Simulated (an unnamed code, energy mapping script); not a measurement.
**NaVS2: exchange couplings from total energies**

Wanted: the magnetic order of NaVS2, its couplings and an estimate of its ordering temperature, by PBE.

Main program and level: unnamed code; PBE; plane waves, collinear spin, no spin–orbit coupling.

In doubt: warnings of the run leave room for a lower electronic state (steps 3, 5), so energies may not be the lowest and differences between runs may mislead.

### Step 1. The starting structure

Symmetry: R-3m, No. 166, trigonal system. Conventional cell: a = 3.599 Å, b = 3.599 Å, c = 19.383 Å, α = 90.00°, β = 90.00°, γ = 120.00°. Nearest to Na lie 6 S at 2.81 Å. Nearest to V lie 6 S at 2.47 Å. Nearest to S lie 3 V at 2.47 Å and 3 Na at 2.81 Å. Farther neighbours and most contacts between anions are not listed.

The cell comes from a database of computed structures, and need not be the one that the compound takes in experiment.

No correction acts on the open shell here, which makes this the cheap baseline.

### Step 2. Run 1 (parallel; cell A, 8 atoms)

The parallel order is the zero of energy for this cell and mesh.

input.yaml reads:

```yaml
crystal:
  lattice:
    - [-1.79930101, 3.116480768, 0.0]
    - [-5.39790303, -3.116480768, 0.0]
    - [1.79930101, 1.038826923, 6.461054698]
  atoms:
    - { symbol: Na, position: [0.5, 0.0, 0.5] }
    - { symbol: Na, position: [0.0, 0.5, 0.5] }
    - { symbol: V, position: [0.5, 0.5, 0.0], spin: 2.0 }
    - { symbol: V, position: [0.0, 0.0, 0.0], spin: 2.0 }
    - { symbol: S, position: [0.5, 0.76437887, 0.79313661] }
    - { symbol: S, position: [0.0, 0.26437887, 0.79313661] }
    - { symbol: S, position: [0.5, 0.23562113, 0.20686339] }
    - { symbol: S, position: [0.0, 0.73562113, 0.20686339] }
magnetization:
  spin_polarized: true
kpoints:
  mp_grid: { grid: [7, 5, 4] }
hamiltonian:
  xc: pbe
scf:
  occupations: { method: fermi_dirac, width: 0.05 }
output:
  eigenvalues: true
```

Started as:

```sh
dft run input.yaml --threads 4 --pin off --max-ram 8192MiB --backend cpu --events-out ev --progress --plain --runs-dir out
```

Numbers of over 12 decimals in the logs are rounded to 6 here.

Output:

```text
Engine: dft, aarch64-unknown-linux-gnu
Pseudopotentials: kind: paw
Pseudopotential: Na, paw, valence charge 9, recommended cutoff 420 eV (normal), Na.paw
Pseudopotential: V, paw, valence charge 13, recommended cutoff 420 eV (normal), V.paw
Pseudopotential: S, paw, valence charge 6, recommended cutoff 420 eV (normal), S.paw
Functional definition: PBE
  parameter kappa = 0.804
  parameter beta = 0.066725
  exchange = pbe_x(kappa = kappa, mu = beta*pi^2/3)
  correlation = pbe_c(beta = beta)
Crystal: 8 atoms, lattice volume = 144.921 Å³
Basis set: ecut = 420 eV, 2823 PW (Γ)
Bands: 44, of which v1, the nominal top of the filled ones, is band 34 counted from 1 (33 counted from 0)
Symmetry: 8 space group operations
Space group: R-3m (ITA 166), of the structure as read, at distance tolerance 5.3e-5 Å
Magnetic group: BNS 166.97 (UNI 1327), of the structure as read, at distance tolerance 5.3e-5 Å
k-points: 44 of 140
Non-local potential: Na, projectors of the file, l = 0: 3, l = 1: 2, l = 2: 1
Non-local potential: V, projectors of the file, l = 0: 3, l = 1: 2, l = 2: 3, l = 3: 1
Non-local potential: S, projectors of the file, l = 0: 2, l = 1: 2, l = 2: 2
PAW form: soft (Blöchl's): semilocal exchange-correlation on the pseudo side does not see the compensation charge
PAW one-centre angular grid: Na, 110 points (default); XC on 64 Gauss nodes
PAW one-centre angular grid: V, 590 points (default); XC on 64 Gauss nodes
PAW one-centre angular grid: S, 110 points (default); XC on 64 Gauss nodes
Initial density: superposition of atomic densities (chi_scale 0.1, normalization cell, long waves kept (reshape's long-wave potential 0.16 eV rms))
Starting moments: Σ|m| = 4 μB on 2 of 8 sites
Initial wavefunctions: pseudopotential atomic-orbital guess
Functional: x = pbe(κ = 0.804, μ = 0.219515), c = pbe(β = 0.066725)
SCF iter   1: F=—  HF=-12415.447423 eV  |F-HF|=—  |Δ(HF+E_count)|=         —  Δρ=2.75e-2 (↑2.75e-2 ↓2.42e-2)  dr2=4.34e0  dr2_m=1.39e-1  M=3.961 μB ∫|m|=4.178 μB  β_m=0.30  ethr=3.10e-3  ⟨swp⟩=6.5  Hψ=13656  notcnv=0  defer=1
Mixer restart at iter 1: flushing history
preconditioner: auto → Kerker (q_TF=auto, 2.405 Å⁻¹)  [metal: Δε(μ)=0.005 eV  Ē_g=7.675 eV  σ=0.050 eV  W_gap=0.02  n_scr=36 (ndim 8)  ℏωp=18.5 eV  f_vac=0.000  D(μ)=11.13/eV (n_scr^D=132)]
spin=Collinear: Kerker preconditioning applied to the charge; magnetization (m = ρ↑ − ρ↓) channel mixes plain (no charge-response kernel on spin).
SCF iter   2: F=—  HF=-12414.582910 eV  |F-HF|=—  |Δ(HF+E_count)|=   8.65e-1  Δρ=1.89e-2 (↑1.89e-2 ↓1.68e-2)  dr2=2.22e0  dr2_m=8.27e-2  M=3.998 μB ∫|m|=4.290 μB  β_m=0.57  ethr=3.10e-3  ⟨swp⟩=2.0  Hψ=5223  notcnv=0  defer=118
SCF iter   3: F=—  HF=-12414.204802 eV  |F-HF|=—  |Δ(HF+E_count)|=   3.78e-1  Δρ=5.22e-3 (↑5.22e-3 ↓4.84e-3)  dr2=2.80e-1  dr2_m=3.88e-3  M=4.000 μB ∫|m|=4.441 μB  β_m=0.71  ethr=3.10e-3  ⟨swp⟩=2.4  Hψ=6843  notcnv=0  defer=122
SCF iter   4: F=—  HF=-12414.194391 eV  |F-HF|=—  |Δ(HF+E_count)|=   1.04e-2  Δρ=1.99e-3 (↑1.99e-3 ↓1.90e-3)  dr2=4.39e-2  dr2_m=2.79e-4  M=4.000 μB ∫|m|=4.495 μB  β_m=0.85  ethr=4.12e-4  ⟨swp⟩=2.2  Hψ=5751  notcnv=0  defer=161
SCF iter   5: F=—  HF=-12414.182058 eV  |F-HF|=—  |Δ(HF+E_count)|=   1.23e-2  Δρ=2.05e-3 (↑2.05e-3 ↓1.01e-3)  dr2=1.32e-2  dr2_m=6.87e-4  M=4.000 μB ∫|m|=4.489 μB  β_m=0.84  ethr=6.45e-5  ⟨swp⟩=2.0  Hψ=6752  notcnv=0  defer=168
SCF iter   6: F=—  HF=-12414.184751 eV  |F-HF|=—  |Δ(HF+E_count)|=   2.69e-3  Δρ=6.51e-4 (↑6.51e-4 ↓3.54e-4)  dr2=2.87e-3  dr2_m=6.33e-5  M=4.000 μB ∫|m|=4.492 μB  β_m=0.92  ethr=1.94e-5  ⟨swp⟩=3.0  Hψ=7378  notcnv=0  defer=168
SCF iter   7: F=—  HF=-12414.184738 eV  |F-HF|=—  |Δ(HF+E_count)|=   1.26e-5  Δρ=2.22e-4 (↑2.22e-4 ↓1.19e-4)  dr2=1.97e-4  dr2_m=6.30e-6  M=4.000 μB ∫|m|=4.494 μB  β_m=0.96  ethr=4.22e-6  ⟨swp⟩=2.0  Hψ=5178  notcnv=0  defer=169
SCF iter   8: F=—  HF=-12414.184799 eV  |F-HF|=—  |Δ(HF+E_count)|=   6.09e-5  Δρ=4.09e-5 (↑4.09e-5 ↓3.53e-5)  dr2=1.94e-5  dr2_m=1.63e-7  M=4.000 μB ∫|m|=4.493 μB  β_m=0.98  ethr=2.90e-7  ⟨swp⟩=2.0  Hψ=5341  notcnv=0  defer=169
SCF iter   9: F=—  HF=-12414.184805 eV  |F-HF|=—  |Δ(HF+E_count)|=   5.40e-6  Δρ=4.63e-5 (↑4.63e-5 ↓2.22e-5)  dr2=1.13e-5  dr2_m=2.35e-7  M=4.000 μB ∫|m|=4.492 μB  β_m=0.99  ethr=2.85e-8  ⟨swp⟩=2.0  Hψ=6564  notcnv=0  defer=169
SCF iter  10: F=—  HF=-12414.184805 eV  |F-HF|=—  |Δ(HF+E_count)|=   3.82e-7  Δρ=1.73e-5 (↑1.73e-5 ↓6.71e-6)  dr2=7.63e-7  dr2_m=5.34e-8  M=4.000 μB ∫|m|=4.493 μB  β_m=0.99  ethr=1.67e-8  ⟨swp⟩=2.0  Hψ=5139  notcnv=0  defer=169
SCF iter  11: F=—  HF=-12414.184805 eV  |F-HF|=—  |Δ(HF+E_count)|=   1.36e-7  Δρ=3.34e-6 (↑3.34e-6 ↓1.79e-6)  dr2=4.07e-8  dr2_m=1.69e-9  M=4.000 μB ∫|m|=4.493 μB  β_m=1.00  ethr=1.12e-9  ⟨swp⟩=2.3  Hψ=6021  notcnv=0  defer=169
SCF iter  12: F=-12414.184805 eV  HF=-12414.184805 eV  |F-HF|=6.70e-9  |Δ(HF+E_count)|=   1.72e-8  Δρ=1.40e-6 (↑1.40e-6 ↓8.32e-7)  dr2=9.90e-9  dr2_m=2.05e-10  M=4.000 μB ∫|m|=4.493 μB  ethr=5.99e-11  ⟨swp⟩=7.4  Hψ=13612  notcnv=0
SCF 1 converged in 12 iterations: F = -12414.184805 eV  dr2 = 9.90e-9
  greatest PAW one-centre occupation: 0.999 electrons in one spin orbital (limit 2), on the V atom at site 3 (counted from 0), in its partial waves of l = 0
SCF converged after 12 iterations
Magnetization: 4.0000 μB (36.0000 up, 32.0000 down)
Absolute magnetization: 4.4933 μB (∫|ρ↑−ρ↓|, with the PAW one-centre terms)
Spin contamination: 0.0754 ħ² per cell (⟨S²⟩ above its minimum at these occupations)
Per-site moments (μB) at R_I (Å): [(-0.000665478, 1.159688), (-0.000665478, 1.159688), (1.743111, 1.019053), (1.743111, 1.019053), (-0.041731, 1.019053), (-0.041731, 1.019053), (-0.041731, 1.019053), (-0.041731, 1.019053)]
Free energy (F): -12414.184805 eV
Harris-Foulkes:  -12414.184805 eV  (|F-HF|=6.70e-9)
Internal energy: -12414.102197 eV  (E = F + TS)
E sigma→0 (E₀):  -12414.143501 eV
Entropy (-TS):   -0.082609 eV (-10.326 meV/atom)
Fermi energy:    7.918525 eV
--- Per-component energies (eV) ---
  E_band       = -855.302148
  E_kinetic    = 1340.695393
  E_local      = -5812.286046  (includes V_loc(G=0)·N_el)
  E_nonlocal   = 256.090516
  E_hartree    = 2319.325281
  E_xc         = -728.355953
  E_vxc        = -781.961980  (∫ρ·V_xc dr)
  E_paw        = -5154.745054  (= ΣΔE_a)
  E_vpaw       = -496.498102  (= ΣTr[D̂ρ^β])
  E_aug_tail   = 0.000535  (compensation charges beyond the density's cutoff)
  E_ewald      = -4634.826869
  E_smearing   = -0.082609  (= −TS)
  E_closure    = 0.000000  (closes the sum)
  Σ components = -12414.184805   (vs F -12414.184805, Δ=0.00e0)
--- Band table (eV; the first three rows and the last of 88) ---
  k-point 0 ↑: bands = [... 30 lower, 6.9204, 7.0004, 7.0008, 7.1002, 7.1004, 7.5922, 7.7708, 7.9525, ... 6 higher]
  k-point 1 ↑: bands = [... 30 lower, 6.9580, 6.9585, 7.0110, 7.1037, 7.1038, 7.7708, 7.7937, 7.9559, ... 6 higher]
  k-point 2 ↑: bands = [... 30 lower, 6.9178, 6.9182, 7.0837, 7.1055, 7.1056, 7.7708, 7.8747, 7.9591, ... 6 higher]
  k-point 43 ↓: bands = [... 30 lower, 5.4440, 5.5977, 8.6384, 8.6754, 9.8218, 9.8389, 9.9153, 9.9602, ... 6 higher]
```

Elapsed: 20 s, on 4 threads of Arm Neoverse N1, shared host; peak memory 0.73 GiB.

Reading the cycles: dr2 is the Hartree energy of the density residual (eV), the measure of convergence; HF is the Harris–Foulkes estimate of the energy, which meets the free energy F at convergence.

Spin moment in the sphere by atom:

```tsv
atom	spin moment in the sphere (μB)
Na1	0.00
Na2	0.00
V3	1.74
V4	1.74
S5	-0.04
S6	-0.04
S7	-0.04
S8	-0.04
```

The run ends ferromagnetic.

### Step 3. Compensated +− start in cell A (8 atoms)

This order reverses 4 of the 6 neighbours at 3.60 Å, 4 of the 6 neighbours at 6.23 Å and 4 of the 6 neighbours at 6.79 Å, counted for an average magnetic atom.

input.yaml: that of step 2 with these lines changed.

```diff
@@ -9,3 +9,3 @@
     - { symbol: V, position: [0.5, 0.5, 0.0], spin: 2.0 }
-    - { symbol: V, position: [0.0, 0.0, 0.0], spin: 2.0 }
+    - { symbol: V, position: [0.0, 0.0, 0.0], spin: -2.0 }
     - { symbol: S, position: [0.5, 0.76437887, 0.79313661] }
```

Output:

```text
[...]
Crystal: 8 atoms, lattice volume = 144.921 Å³
Basis set: ecut = 420 eV, 2823 PW (Γ)
Bands: 44, of which v1, the nominal top of the filled ones, is band 34 counted from 1 (33 counted from 0)
Symmetry: 4 space group operations
[...]
k-points: 44 of 140
[...]
Starting moments: Σ|m| = 4 μB on 2 of 8 sites
Starting magnetic order: antiferromagnet; a translation exchanges its spin sublattices: spin-degenerate at every k-point
[...]
the translation (0.5, 0.5, 0) carries every atom to within crystal.symmetry.tolerance of an atom of its element with the starting moment reversed, but both spin channels are solved: the dense FFT box has an odd point count along it
SCF iter   1: F=—  HF=-12415.528384 eV  |F-HF|=—  |Δ(HF+E_count)|=         —  Δρ=2.74e-2 (↑2.74e-2 ↓2.74e-2)  dr2=4.59e0  dr2_m=2.14e-1  M=-0.000 μB ∫|m|=3.636 μB  β_m=0.30  ethr=3.10e-3  ⟨swp⟩=6.4  Hψ=13755  notcnv=0  defer=11
[...]
SCF iter  13: F=-12414.153054 eV  HF=-12414.153054 eV  |F-HF|=3.90e-8  |Δ(HF+E_count)|=   1.20e-8  Δρ=3.35e-6 (↑2.72e-6 ↓3.35e-6)  dr2=4.62e-8  dr2_m=5.76e-9  M=0.000 μB ∫|m|=3.997 μB  ethr=8.58e-11  ⟨swp⟩=7.9  Hψ=13881  notcnv=0
SCF 1 converged in 13 iterations: F = -12414.153054 eV  dr2 = 4.62e-8
[...]
WARN: an SCF from ferromagnetic starting moments (0.00, 0.00, -2.00, -2.00, 0.00, 0.00, 0.00, 0.00 Bohr magnetons, atom by atom) was not made, by what the run has read of turns of its moments that order reads lower: the deck asks for what bars it, or types moments that do (magnetization.spin_polarized, in the input reference, names some of the keys), or the run goes by scf.lower_state_search: light, the default, which as a rule tries one only behind a close that has lost an order of both signs, or on which an open d or half-filled 4f shell of a PAW file has lost a moment that was set nearer to Hund's than to what is left; [rest of the remark cut]
SCF converged after 13 iterations
Magnetization: 0.0001 μB (34.0000 up, 34.0000 down)
Absolute magnetization: 3.9970 μB (∫|ρ↑−ρ↓|, with the PAW one-centre terms)
[...]
Per-site moments (μB) at R_I (Å): [(-0.00287264, 1.159688), (0.00287468, 1.159688), (1.586670, 1.019053), (-1.586613, 1.019053), (0.015025, 1.019053), (-0.015018, 1.019053), (0.015025, 1.019053), (-0.015018, 1.019053)]
Free energy (F): -12414.153054 eV
[...]
Internal energy: -12414.086646 eV  (E = F + TS)
E sigma→0 (E₀):  -12414.119850 eV
Entropy (-TS):   -0.066408 eV (-8.301 meV/atom)
Fermi energy:    7.811932 eV
[...]
--- Band table (eV; the first three rows and the last of 88) ---
  k-point 0 ↑: bands = [... 30 lower, 6.9705, 6.9725, 7.0603, 7.3987, 7.6676, 8.6183, 9.1818, 9.4626, ... 6 higher]
  k-point 1 ↑: bands = [... 30 lower, 6.9293, 6.9312, 7.1347, 7.4019, 7.7483, 8.7224, 9.1762, 9.4967, ... 6 higher]
  k-point 2 ↑: bands = [... 30 lower, 6.8890, 6.8910, 7.1852, 7.4044, 7.7845, 8.7934, 9.1703, 9.5077, ... 6 higher]
  k-point 43 ↓: bands = [... 30 lower, 5.3719, 5.5370, 7.3725, 7.4551, 7.8900, 9.0412, 9.3241, 9.5753, ... 6 higher]
```

It took 21 s on 4 threads; peak memory 0.74 GiB.

Spin moment in the sphere by atom:

```tsv
atom	spin moment in the sphere (μB)
Na1	0.00
Na2	0.00
V3	1.59
V4	-1.59
S5	0.02
S6	-0.02
S7	0.02
S8	-0.02
```

The run ends antiferromagnetic, 11.83 meV a magnetic atom above the parallel order of its cell (energies taken at zero occupation width, not the printed F).

### Step 4. Run 3 (parallel; cell B, 12 atoms)

A new cell needs its own zero of energy.

input.yaml reads:

```yaml
crystal:
  lattice:
    - [-5.39790303, -3.116480768, 0.0]
    - [-5.39790303, 3.116480768, 0.0]
    - [-1.79930101, -1.038826923, -6.461054698]
  atoms:
    - { symbol: Na, position: [0.166666667, 0.666666667, 0.5] }
    - { symbol: Na, position: [0.833333333, 0.333333333, 0.5] }
    - { symbol: Na, position: [0.5, 0.0, 0.5] }
    - { symbol: V, position: [0.666666667, 0.666666667, 0.0], spin: 2.0 }
    - { symbol: V, position: [0.333333333, 0.333333333, 0.0], spin: 2.0 }
    - { symbol: V, position: [0.0, 0.0, 0.0], spin: 2.0 }
    - { symbol: S, position: [0.931045537, 0.666666667, 0.20686339] }
    - { symbol: S, position: [0.597712203, 0.333333333, 0.20686339] }
    - { symbol: S, position: [0.26437887, 0.0, 0.20686339] }
    - { symbol: S, position: [0.402287797, 0.666666667, 0.79313661] }
    - { symbol: S, position: [0.068954463, 0.333333333, 0.79313661] }
    - { symbol: S, position: [0.73562113, 0.0, 0.79313661] }
magnetization:
  spin_polarized: true
kpoints:
  mp_grid: { grid: [5, 5, 4] }
hamiltonian:
  xc: pbe
scf:
  occupations: { method: fermi_dirac, width: 0.05 }
output:
  eigenvalues: true
```

Output:

```text
[...]
Crystal: 12 atoms, lattice volume = 217.382 Å³
Basis set: ecut = 420 eV, 4275 PW (Γ)
Bands: 66, of which v1, the nominal top of the filled ones, is band 51 counted from 1 (50 counted from 0)
Symmetry: 12 space group operations
[...]
k-points: 33 of 100
[...]
Starting moments: Σ|m| = 6 μB on 3 of 12 sites
[...]
k-point 0 ↑: bands = [... 47 lower, 7.0004, 7.1008, 7.1010, 7.4444, 7.4444, 7.5929, 7.9472, 7.9472, ... 11 higher]
  k-point 1 ↑: bands = [... 47 lower, 6.9580, 7.1042, 7.1044, 7.4444, 7.4444, 7.7944, 7.9479, 7.9479, ... 11 higher]
  k-point 2 ↑: bands = [... 47 lower, 6.9178, 7.1060, 7.1062, 7.4445, 7.4445, 7.8754, 7.9487, 7.9487, ... 11 higher]
  k-point 32 ↓: bands = [... 47 lower, 6.0426, 8.5529, 8.7644, 8.9522, 9.7534, 9.7763, 9.8565, 9.9356, ... 11 higher]
[key lines of the parts left out:]
SCF converged after 12 iterations
Magnetization: 6.0000 μB (54.0000 up, 48.0000 down)
Free energy (F): -18621.278423 eV
Fermi energy:    7.919827 eV
```

Wall time 35 s (4 threads); peak memory 1.1 GiB.

The run ends ferromagnetic. For each magnetic atom its energy differs from the parallel run of the first cell by -0.51 meV, an error that one common reference would have brought in.

### Step 5. Uncompensated ++− start in cell B (12 atoms)

This order reverses 4 of the 6 neighbours at 3.60 Å, 0 of the 6 neighbours at 6.23 Å and 2.67 of the 6 neighbours at 6.79 Å, counted for an average magnetic atom.

input.yaml: that of step 4 with these lines changed.

```diff
@@ -11,3 +11,3 @@
     - { symbol: V, position: [0.333333333, 0.333333333, 0.0], spin: 2.0 }
-    - { symbol: V, position: [0.0, 0.0, 0.0], spin: 2.0 }
+    - { symbol: V, position: [0.0, 0.0, 0.0], spin: -2.0 }
     - { symbol: S, position: [0.931045537, 0.666666667, 0.20686339] }
```

Output:

```text
[...]
Crystal: 12 atoms, lattice volume = 217.382 Å³
Basis set: ecut = 420 eV, 4275 PW (Γ)
Bands: 66, of which v1, the nominal top of the filled ones, is band 51 counted from 1 (50 counted from 0)
Symmetry: 4 space group operations
[...]
k-points: 33 of 100
[...]
Starting moments: Σ|m| = 6 μB on 3 of 12 sites
[...]
k-point 0 ↑: bands = [... 47 lower, 6.9739, 7.2933, 7.3046, 7.4203, 7.5531, 7.8875, 7.9177, 9.3680, ... 11 higher]
  k-point 1 ↑: bands = [... 47 lower, 6.9325, 7.3017, 7.3018, 7.4220, 7.6903, 7.9020, 7.9029, 9.4106, ... 11 higher]
  k-point 2 ↑: bands = [... 47 lower, 6.8922, 7.3000, 7.3090, 7.4204, 7.7450, 7.8908, 7.9143, 9.4019, ... 11 higher]
  k-point 32 ↓: bands = [... 47 lower, 5.9985, 7.5204, 7.6297, 7.7782, 8.9717, 8.9947, 9.1758, 9.5308, ... 11 higher]
[key lines of the parts left out:]
SCF converged after 16 iterations
Magnetization: 1.7397 μB (51.8699 up, 50.1301 down)
Free energy (F): -18621.227462 eV
Fermi energy:    7.795558 eV
```

It took 44 s on 4 threads; peak memory 1.1 GiB; 2.9 min of CPU time.

The run ends ferrimagnetic, 17.19 meV a magnetic atom above the parallel order of its cell (energies taken at zero occupation width, not the printed F).

### Step 6. Parallel start in cell C (8 atoms)

A new cell needs its own zero of energy.

input.yaml reads:

```yaml
crystal:
  lattice:
    - [1.79930101, -3.116480768, 0.0]
    - [3.59860202, 0.0, 0.0]
    - [1.79930101, -1.038826922, 12.922109396]
  atoms:
    - { symbol: Na, position: [0.75, 0.75, 0.75] }
    - { symbol: Na, position: [0.25, 0.25, 0.25] }
    - { symbol: V, position: [0.0, 0.0, 0.0], spin: 2.0 }
    - { symbol: V, position: [0.5, 0.5, 0.5], spin: 2.0 }
    - { symbol: S, position: [0.867810565, 0.867810565, 0.396568305] }
    - { symbol: S, position: [0.367810565, 0.367810565, 0.896568305] }
    - { symbol: S, position: [0.632189435, 0.632189435, 0.103431695] }
    - { symbol: S, position: [0.132189435, 0.132189435, 0.603431695] }
magnetization:
  spin_polarized: true
kpoints:
  mp_grid: { grid: [8, 8, 8] }
hamiltonian:
  xc: pbe
scf:
  occupations: { method: fermi_dirac, width: 0.05 }
output:
  eigenvalues: true
```

Output:

```text
[...]
Crystal: 8 atoms, lattice volume = 144.921 Å³
Basis set: ecut = 420 eV, 2803 PW (Γ)
Bands: 44, of which v1, the nominal top of the filled ones, is band 34 counted from 1 (33 counted from 0)
Symmetry: 24 space group operations
[...]
k-points: 65 of 512
[...]
Starting moments: Σ|m| = 4 μB on 2 of 8 sites
[...]
k-point 0 ↑: bands = [... 30 lower, 7.0006, 7.0006, 7.1019, 7.1019, 7.1072, 7.1072, 7.5916, 7.8741, ... 6 higher]
  k-point 1 ↑: bands = [... 30 lower, 6.9972, 6.9972, 7.1023, 7.1023, 7.1071, 7.1071, 7.6177, 7.8697, ... 6 higher]
  k-point 2 ↑: bands = [... 30 lower, 6.9878, 6.9878, 7.1032, 7.1032, 7.1068, 7.1068, 7.6772, 7.8560, ... 6 higher]
  k-point 64 ↓: bands = [... 30 lower, 5.1681, 5.2486, 9.1526, 9.2867, 9.8421, 9.8685, 9.8689, 9.8940, ... 6 higher]
[key lines of the parts left out:]
SCF converged after 12 iterations
Magnetization: 4.0000 μB (36.0000 up, 32.0000 down)
Free energy (F): -12414.185929 eV
Fermi energy:    7.919225 eV
```

It took 28 s on 4 threads; peak memory 0.86 GiB; 1.8 min of CPU time.

The run ends ferromagnetic. For each magnetic atom its energy differs from the parallel run of the first cell by -0.81 meV, an error that one common reference would have brought in.

(Part 1 of 2 ends here.)

[Logs and program files are shortened in this print: banners, set-up blocks, solver, clock and traceback lines can be left out without a mark of their own.]

[Logs are printed without paths, hosts, clocks, repeated set-up lines and the standing remarks that a program may print on its own settings, such as how far it seeks lower states.]

[Hosts, paths, dates, database ids (printed as entryN), source tags and the programs' standing remarks are cut or masked in the printed files.]

[Where a cell is said to come from a database of computed structures, the database is the Materials Project.]
